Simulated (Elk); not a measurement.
# CuI (Marshite): second-harmonic generation and kin

Wanted: χ(2) of CuI (Marshite) below and across the gap. The cell comes from an older database entry, whose edges can differ from later determinations, mostly by under a per cent.

Program: Elk 11.2.3 (patched build). Level of theory: DFT, PBE, all-electron APW+lo, Dirac cores, scalar-relativistic bands with second-variational spin-orbit coupling, independent-particle optical response without local fields. Results are calculated unless marked as measured.

The database entry behind the starting cell differs from later determinations by our own check (about 0.15 % long (mineral sample)), so it need not match the best structure at ambient conditions.

### 1. The starting structure

The structure is cubic, space group F-43m (No. 216). Conventional cell: a = 6.063 Å, b = 6.063 Å, c = 6.063 Å, α = 90.00°, β = 90.00°, γ = 90.00°. I has 4 Cu at 2.63 Å nearest. Nearest to Cu lie 4 I at 2.63 Å. Farther neighbours and most contacts between anions are not listed.

Structure file:

```cif
data_structure
_symmetry_space_group_name_H-M 'P 1'
_symmetry_Int_Tables_number 1
_cell_length_a 4.2872
_cell_length_b 4.2872
_cell_length_c 4.2872
_cell_angle_alpha 60.000
_cell_angle_beta 60.000
_cell_angle_gamma 60.000
_cell_volume 55.72
loop_
_atom_site_label
_atom_site_type_symbol
_atom_site_fract_x
_atom_site_fract_y
_atom_site_fract_z
_atom_site_occupancy
I1 I 0.00000 0.00000 0.00000 1
Cu2 Cu 0.75000 0.75000 0.75000 1
```

### 2. Ground state

The self-consistent density comes first; it also tells whether there is a gap, which decides the occupations and the need for a Drude term.

This step: DFT, PBE, all-electron APW+lo, Dirac cores, scalar-relativistic bands with second-variational spin-orbit coupling, ground state (Elk 11.2.3 (patched build)).

File elk.in:

```
tasks
  0
  120

xctype
  20

nempty
  14

lorbcnd
  .true.

rgkmax
  7.0

spinorb
  .true.

swidth
  0.0018375

maxscl
  100

epsengy
  1e-05

sppath
  './'

avec
  0.0000000000 5.7287047468 5.7287047468
  5.7287047468 0.0000000000 5.7287047468
  5.7287047468 5.7287047468 0.0000000000

atoms
  2
  'I.in'
  1
  0.0000000000 0.0000000000 0.0000000000   0.000 0.000 0.000
  'Cu.in'
  1
  0.7500000000 0.7500000000 0.7500000000   0.000 0.000 0.000

ngridk
  7 7 7

vkloff
  0.5000 0.5000 0.5000
```

The run is started by

```console
OMP_NUM_THREADS=2 elk
```

Numbers of over 12 decimals in the logs are rounded to 6 here.

Output:

```text
┌─────────────────────────┐
│ Elk code version 11.2.3 │
└─────────────────────────┘

All units are atomic (Hartree, Bohr, etc.)

┌─────────────────────────────────────────────────┐
│ Ground-state run starting from atomic densities │
└─────────────────────────────────────────────────┘

Lattice vectors :
   0.000000000       5.728704747       5.728704747
   5.728704747       0.000000000       5.728704747
   5.728704747       5.728704747       0.000000000

Reciprocal lattice vectors :
 -0.5483949326      0.5483949326      0.5483949326
[...]
species : 1 (I)
   atom 1                    :  -0.3794944454E-20  0.3617408864E-20 -0.4378890313E-20
  species : 2 (Cu)
   atom 1                    :   0.9667540831E-20  0.1501193914E-19  0.4036449091E-20
 total in muffin-tins        :   0.5872596378E-20  0.1862934800E-19 -0.3424412224E-21
 total moment                :   0.3497648677E-20 -0.1826388267E-18 -0.4909292867E-20

┌──────────────────────────────┐
│ Self-consistent loop stopped │
└──────────────────────────────┘

Warning : core states of species 1 leak from the muffin-tin :   0.2629627149E-03

Warning : core states of species 2 leak from the muffin-tin :   0.2061527568E-03

Wrote STATE.OUT
[key lines of the parts left out:]
total energy                :     -8774.0995275429
```

The job ended after 4 min (2 threads of Arm Neoverse V2, shared host; peak memory 0.17 GiB; 8 min of CPU time).

Numbers from this step:

| Property | Result |
| --- | --- |
| total energy | -8774 Ha |
| Fermi energy | 4.767 eV |
| DOS at the Fermi level | 1.07e-6 states/eV/cell |
| gap on the k-mesh | 1.295 eV |
| direct gap on the mesh | 1.295 eV |
| total moment | 3.50e-21, -1.83e-19, -4.91e-21 μB |

There is a gap, 1.29 eV on this mesh (points off the mesh can give less).

### 3. Independent particles

The spectrum is a sum over vertical transitions between filled and empty bands at the fixed density, so many empty bands are needed.

This step: DFT, PBE, all-electron APW+lo, Dirac cores, scalar-relativistic bands with second-variational spin-orbit coupling, independent-particle optical response without local fields (Elk 11.2.3 (patched build)).

elk.in, as its differences from that of step 2:

```diff
@@ -1,4 +1,6 @@
 tasks
-  0
-  120
+  121
+
+optcomp
+  1 1
 
@@ -20,9 +22,7 @@
 swidth
-  0.0018375
+  0.0055124
 
-maxscl
-  100
-
-epsengy
-  1e-05
+wplot
+  400 100 0
+  0.0 0.55124
```

The run is started by

```console
OMP_NUM_THREADS=2 elk
```

Output:

```text
┌─────────────────────────────────┐
│ Elk code version 11.2.3 started │
└─────────────────────────────────┘

Info(readinput): the functional depends on the density's gradient
 muffin-tin radial points multiplied by    2.00000
 (not where nrmtscf is given)

┌────────────────────┐
│ Current task : 121 │
└────────────────────┘

Warning(chksvso): spin-orbit splittings by the second variation are low [figures from our tests cut]: local-orbitals by j (lorbdm 7 and 8, zora) mend levels alone
Info(checkmt): changed muffin-tin radius of species 1 (I) from   2.6000 to   2.5538
Info(checkmt): changed muffin-tin radius of species 2 (Cu) from   2.4000 to   2.3574

Info(dielectric):
 dielectric tensor written to EPSILON_ij.OUT
 optical conductivity written to SIGMA_ij.OUT
 for components
  i = 1, j = 1

┌──────────────────┐
│ Elk code stopped │
└──────────────────┘
```

Elapsed: 4.5 s, on 2 threads; peak memory 0.03 GiB.

Read-outs, printed or worked out from the files:

* electronic dielectric constant ε∞, mean over x, y and z (by symmetry where fewer were run): 6.857

The Im ε, E ∥ x has structure finer than the step of the table below, so its rows give means over 0.5 eV, whole bins alone (the curve runs from 0 to 15.0 eV). Peaks (eV: height): 4.42: 7.99, 6.79: 9.79.

Sum at mesh points, not converged in k; values under the direct gap are tails of Lorentzian lines. Im ε, E ∥ x against photon energy; means over each step:

```
photon energy (eV)  Im ε, E ∥ x
               0.5       0.0825
               1.0        0.417
               1.5         1.01
               2.0         1.45
               2.5         2.33
               3.0         3.95
               3.5         3.52
               4.0         5.38
               4.5         7.21
               5.0         5.34
               5.5         6.03
               6.0         8.05
               6.5         8.42
               7.0         8.37
               7.5         5.36
               8.0         3.73
               8.5         3.81
               9.0         3.87
               9.5         3.37
              10.0         2.38
              10.5         1.83
              11.0         1.40
              11.5         1.29
              12.0         1.19
              12.5         1.12
              13.0         1.06
              13.5        0.913
              14.0        0.908
              14.5        0.826
```

### 4. Second-harmonic generation with scissors of 0.5 eV

The second-order response, which needs sums over three bands.

This step: DFT, PBE, all-electron APW+lo, Dirac cores, scalar-relativistic bands with second-variational spin-orbit coupling, independent-particle second-harmonic generation (Elk 11.2.3 (patched build)).

elk.in, as its differences from that of step 3:

```diff
@@ -1,6 +1,6 @@
 tasks
-  121
+  125
 
 optcomp
-  1 1
+  1 2 3
 
@@ -22,7 +22,10 @@
 swidth
-  0.0055124
+  0.0036749
 
 wplot
-  400 100 0
-  0.0 0.55124
+  240 100 0
+  0.0 0.2205
+
+scissor
+  0.018375
```

The run is started by

```console
OMP_NUM_THREADS=2 elk
```

Output:

```text
┌─────────────────────────────────┐
│ Elk code version 11.2.3 started │
└─────────────────────────────────┘

Info(readinput): the functional depends on the density's gradient
 muffin-tin radial points multiplied by    2.00000
 (not where nrmtscf is given)

Info(elk): several copies of Elk may be running in this path
(this could be intentional, or result from a previous crash,
 or arise from an incorrect MPI compilation)

┌────────────────────┐
│ Current task : 125 │
└────────────────────┘

[...]
Info(checkmt): changed muffin-tin radius of species 1 (I) from   2.6000 to   2.5538
Info(checkmt): changed muffin-tin radius of species 2 (Cu) from   2.4000 to   2.3574

Info(nonlinopt):
 Following the convention in Phys. Rev. B 48, 11705 (1993) and
 Phys. Rev. B 53, 10751 (1996), the second-order response
 functions χ_II(-2ω;ω,ω), η_II(-2ω;ω,ω) and i/2ω σ_II(-2ω;ω,ω)
 were written to the files CHI_II_2WWW_abc.OUT,
 ETA_II_2WWW_abc.OUT and SIGMA_II_2WWW_abc.OUT, respectively

 The total second-order response function χ(-2ω;ω,ω) was
 written to the file CHI_2WWW_abc.OUT

 This was done for Cartesian components :
  a = 1, b = 2, c = 3

┌──────────────────┐
│ Elk code stopped │
└──────────────────┘
```

Run time: 5.7 s. Hardware: 2 threads; peak memory 0.04 GiB; 12 s of CPU time.

This step gave:

```
largest chi(2) component at low energy : 9.786 pm/V
largest chi(2) at a resonance          : 201.7 pm/V
```

Sum at mesh points, not converged in k. The |χ(2)(−2ω;ω,ω)|, xyz by pump photon energy:

pump photon energy (eV), |χ(2)(−2ω;ω,ω)|, xyz (pm/V) and a bar:
```
     0.25         10 #
     0.50         12 #
     0.75         18 ##
     1.00         12 #
     1.25         33 #####
     1.50         29 ####
     1.75         53 ########
     2.00         65 ##########
     2.25        103 ################
     2.50        148 #######################
     2.75        130 ####################
     3.00         83 ############
     3.25        114 #################
     3.50        193 ##############################
     3.75        148 #######################
     4.00        104 ################
     4.25         81 ############
     4.50         62 #########
     4.75          8 #
     5.00          5 
     5.25         20 ##
     5.50         14 #
     5.75         28 ####
```

### 5. Summary of results

```
electronic dielectric constant ε∞, mean over x, y and z (by symmetry where fewer were run) (independent particles) : 6.86
largest chi(2) component at low energy (second-harmonic generation with scissors of 0.5 eV, xyz)                   : 9.79 pm/V
```

In words: The largest component at low energy is 9.79 pm/V with a scissors shift of 0.5 eV; the highest resonance of the components run reaches 202 pm/V on the program's fine grid, a height that hangs on mesh and broadening. Excitons and phonon-assisted transitions are missing, and so are local fields; PBE gaps are as a rule too small, which pulls the onset down and ε∞ up. In the base run the sum runs over mesh points 0.26 Å⁻¹ apart with no interpolation, so peaks are partly noise of the mesh; over so small a direct gap single mesh points weigh heavily, so ε∞, n and their changes from run to run can be far off. The mesh is shifted off Γ, so gaps read from it can miss the band edges. These are independent-particle sums without local fields or excitons; the scissors shift is typed, and χ(2) falls as the gap grows. Second-order sums converge slowly in k, and this mesh is coarse, so single components can be off by a large factor. Besides steps told in other documents, this task had 3 steps that ran out of time; those not told in a step above aren't shown.

[Machine, clock and banner lines and Python warnings are left out of the logs.]

[Logs are printed without paths, hosts, clocks, repeated set-up lines and the standing remarks that a program may print on its own settings, such as how far it seeks lower states.]

[Hosts, paths, dates, database ids (printed as entryN), source tags and the programs' standing remarks are cut or masked in the printed files.]
